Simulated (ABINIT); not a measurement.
# Beyond one shot: SnSe2 (P-3m1), part 3 of 3

Wanted: G0W0 and self-consistent gaps of SnSe2 (P-3m1), with the cost of the cycles.

ABINIT 10.8.3; PBE and many-body steps on it, plane waves. Known limits of the many-body steps: not at the basis limit; exchange with frozen shells missing; no spin-orbit coupling; coarse k mesh.

So far. Step 8 (evGW0, cycle 4): Against the cycle before, the gap moves by −0.003 eV. Step 11 (evGW, cycle 1): Against G0W0 in ABINIT (3×3×2 mesh, 225 bands, screening to 163.3 eV, Godby-Needs plasmon pole), the gap moves by +0.223 eV.

### Step 13. Screening, 3×3×2 mesh, 225 bands, screening to 163.3 eV

This step: RPA screening on PBE from quasiparticle energies, plane waves, norm-conserving pseudopotentials.

File run.abi:

```
acell 3*1.0 Angstrom
rprim 
  3.810999999987 0.000000000003 0.000000000000
  -1.905499999996 3.300422813810 0.000000000000
  0.000000000000 0.000000000000 6.136000000000
ntypat 2
znucl 50 34
natom 3
typat 1 2 2
xred 
  0.000000000000 0.000000000000 0.000000000000
  0.333333333333 0.666666666667 0.249000000000
  0.666666666667 0.333333333333 0.751000000000
pp_dirpath "pseudos"
pseudos "Sn.upf, Se.upf"
ecut 39
ngkpt 3 3 2
nshiftk 1
shiftk 0 0 0
kptopt 1
chksymbreak 0
istwfk *1
occopt 1
irdwfk 1
optdriver 3
nband 225
ecuteps 6
inclvkb 2
awtr 1
symchi 1
irdqps 1
gwcalctyp 10
nqptdm 5
qptdm 
  0.3333333333 0.0000000000 0.0000000000
  0.3333333333 0.3333333333 0.0000000000
  0.0000000000 0.0000000000 0.5000000000
  0.3333333333 0.0000000000 0.5000000000
  0.3333333333 0.3333333333 0.5000000000
indata_prefix "in"
outdata_prefix "out"
tmpdata_prefix "tmp"
```

File mrgscr.stdin:

```
2
merged
q0_SCR
out_SCR
1
```

Run with:

```bash
$ OMP_NUM_THREADS=1 mpirun -n 8 abinit run.abi > log; mrgscr < mrgscr.stdin
```

What it wrote:

```text
.Version 10.8.3 of ABINIT. v10.8.2 released Aug 2026.

 Symmetries : space group P-3 m 1 (#164); Bravais hP (primitive hexag.)
[... echo of the input left out ...]
== DATASET  1 ==================================================================
-   mpi_nproc: 8, omp_nthreads: 1 (-1 if OMP is not activated)

--- !DatasetInfo
iteration_state: {dtset: 1, }
dimensions: {natom: 3, nkpt: 6, mband: 225, nsppol: 1, nspinor: 1, nspden: 1, mpw: 6092, }
cutoff_energies: {ecut:  39.0, pawecutdg:  -1.0, }
[...]
q-point number  1        q = ( 0.333333, 0.000000, 0.000000) [r.l.u.]
--------------------------------------------------------------------------------
[... chi0 elements left out ...]
  Average fulfillment of the sum rule on Im[epsilon] for q-point    2 :     93.26  [%]

--------------------------------------------------------------------------------
  q-point number  2        q = ( 0.333333, 0.333333, 0.000000) [r.l.u.]
--------------------------------------------------------------------------------
[... chi0 elements left out ...]
  Average fulfillment of the sum rule on Im[epsilon] for q-point    3 :     89.11  [%]

 [... 3 further q-points ...]
```

It took 22 s on 8 MPI ranks of Arm Neoverse V2, shared host; peak memory 1.8 GiB; 2.9 min of CPU time.

Numbers from this step:

| Property | Result |
| --- | --- |
| plasma frequency | 28.67 eV |
| plane waves in the screening matrix | 373 |

This screening reads the quasiparticle levels of the cycle before.

### Step 14. evGW, cycle 2

This step: evGW on PBE, plane waves, norm-conserving pseudopotentials.

Changes to run.abi since step 13:

```diff
@@ -24,12 +24,10 @@
 irdwfk 1
-optdriver 3
+optdriver 4
 nband 225
-ecuteps 6
-inclvkb 2
-awtr 1
-symchi 1
-irdqps 1
 gwcalctyp 10
-nqptdm 5
-qptdm 
+ecutsigx 39
+symsigma 1
+nkptgw 6
+kptgw 
+  0.0000000000 0.0000000000 0.0000000000
   0.3333333333 0.0000000000 0.0000000000
@@ -39,2 +37,13 @@
   0.3333333333 0.3333333333 0.5000000000
+bdgw 
+  18 27
+  18 27
+  18 27
+  18 27
+  18 27
+  18 27
+ecuteps 6
+irdscr 1
+ppmodel 1
+irdqps 1
 indata_prefix "in"
```

Run with:

```bash
$ OMP_NUM_THREADS=1 mpirun -n 8 abinit run.abi > log
```

What it wrote:

```text
.Version 10.8.3 of ABINIT. v10.8.2 released Aug 2026.

 Symmetries : space group P-3 m 1 (#164); Bravais hP (primitive hexag.)
[... echo of the input left out ...]
== DATASET  1 ==================================================================
-   mpi_nproc: 8, omp_nthreads: 1 (-1 if OMP is not activated)

--- !DatasetInfo
iteration_state: {dtset: 1, }
dimensions: {natom: 3, nkpt: 6, mband: 225, nsppol: 1, nspinor: 1, nspden: 1, mpw: 6092, }
cutoff_energies: {ecut:  39.0, pawecutdg:  -1.0, }
[...]
.  kptgw no:  4; Maximum DeltaE = (  -0.005   0.002) for band index:  1
.  kptgw no:  5; Maximum DeltaE = (  -0.005   0.000) for band index:  2
.  kptgw no:  6; Maximum DeltaE = (  -0.005  -0.000) for band index:  1

== END DATASET(S) ==============================================================
================================================================================

 -outvars: echo values of variables after computation  --------
           etotal      0.0000000000E+00
            nband         225
             nkpt           6
          spgroup         164
 [... the other variables as echoed above ...]

 Calculation completed.
```

Elapsed: 86 s, on 8 MPI ranks; peak memory 2.5 GiB.

Numbers from this step:

| Property | Result |
| --- | --- |
| quasiparticle gap on the mesh | 2.11 eV |
| gap of the density functional on the mesh | 1.063 eV |
| k of the valence top | 0, 0, 0 |
| k of the conduction bottom | 0, 0, 0 |
| least direct quasiparticle gap on the computed points | 2.11 eV |

Against the cycle before, the gap moves by +0.004 eV.

### Step 15. The runs together

Times are wall times on 8 MPI ranks of Arm Neoverse V2, shared host, good to a factor of about two. A run's time includes the screening step that it read.

| run | mesh | bands | screening cutoff (eV) | DFT gap (eV) | gap on the mesh (eV) | direct (eV) | ε∞ used | time |
| --- | --- | --- | --- | --- | --- | --- | --- | --- |
| G0W0 | 3×3×2 | 225 | 163.3 | 1.063 | 1.883 | 1.883 | 20.22 | 39 s |
| evGW0, cycle 1 | 3×3×2 | 225 | 163.3 | 1.063 | 2.112 | 2.112 | 20.22 | 2 min |
| evGW0, cycle 2 | 3×3×2 | 225 | 163.3 | 1.063 | 1.974 | 1.974 | 20.22 | 2 min |
| evGW0, cycle 3 | 3×3×2 | 225 | 163.3 | 1.063 | 1.993 | 1.993 | 20.22 | 2 min |
| evGW0, cycle 4 | 3×3×2 | 225 | 163.3 | 1.063 | 1.990 | 1.990 | 20.22 | 2 min |
| evGW, cycle 1 | 3×3×2 | 225 | 163.3 | 1.063 | 2.106 | 2.106 | 15.58 | 2 min |
| evGW, cycle 2 | 3×3×2 | 225 | 163.3 | 1.063 | 2.110 | 2.110 | 15.09 | 2 min |

### Step 16. What came out

```json
{"G0W0": "1.883 eV", "evGW0, cycle 1": "2.112 eV", "evGW0, cycle 2": "1.974 eV", "evGW0, cycle 3": "1.993 eV", "evGW0, cycle 4": "1.990 eV", "evGW, cycle 1": "2.106 eV", "evGW, cycle 2": "2.110 eV", "known limits": "not at the basis limit; exchange with frozen shells missing; no spin-orbit coupling; coarse k mesh"}
```

What this shows: Only the bands that the input lists are updated; the others, empty or deep, keep the functional's energies or take a rigid shift. The evGW loop starts from the last levels of evGW0, so its cycles and time come on top of those. evGW0 ends at 1.99 eV, +0.11 eV from G0W0, after 4 cycles that took 5.7 min beside the first screening; the last moved the gap by 0.003 eV. evGW ends at 2.11 eV, +0.23 eV from G0W0, after 2 cycles that took 4 min beside the first screening; the last moved the gap by 0.004 eV. The first cycle of evGW0 takes the full correction, without the factor Z, so it overshoots the one-shot value. Against experiment, by evGW, cycle 2: the gap of 2.11 eV lies +0.90 eV from the measured 1.21 ± 0.04 eV (electronic, 77.6 K, 2018); the gap of 2.11 eV lies +1.11 eV from the measured 1 eV (indirect, quoted 2018); the direct gap of 2.11 eV lies +0.90 eV from the measured 1.207 eV (exciton, 300 K, 2021). An exciton line or allowed optical edge lies below the quasiparticle gap by the binding energy; a forbidden edge can push the onset above it. These are gaps on the mesh, at modest bands and cutoff. The calculation has static nuclei and no excitons; a measured gap holds zero-point and thermal motion, which mostly lowers it. Bands and cutoff are finite, so the gap is not at the basis limit. The miss can reach some tenths of an eV and take either sign; the mesh is an error of its own. A denser mesh or path gives a starting gap of 0.70 eV: the GW mesh misses a band edge, so its gaps are not the fundamental one. The 3×3×2 mesh is coarse for this cell, which bears on the long-range parts of exchange and screening. The norm-conserving file of at least one element keeps a d shell over frozen s and p shells of the same row. Exchange with those shells is missing from the self-energy, an error of 0.3 to 0.9 eV in cases checked, whose sign depends on which edge lies on those atoms. In the updated screening the q = 0 part is built from Kohn-Sham bands under a rigid shift, the other q from the quasiparticle levels. The many-body steps are scalar-relativistic: spin-orbit coupling is not in them.

[Paths, hosts, dates, memory and timing lines, banners, echoed tables and standing remarks are left out of the program output.]

[Logs are printed without paths, hosts, clocks, repeated set-up lines and the standing remarks that a program may print on its own settings, such as how far it seeks lower states.]

[Runs of the session that timed out or met a known fault of the program may be left out.]

[Hosts, paths, dates, database ids (printed as entryN), source tags and the programs' standing remarks are cut or masked in the printed files.]

[G0W0 gaps are taken among the corrected bands and points alone; a level outside them can change the order at an edge.]

[Where the unnamed code stands beside ABINIT at settings called matched, ABINIT's density can come from a denser mesh and the files from another edition; pairs whose starting gaps differed by over 0.03 eV were left out, so agreement reads better than it is.]
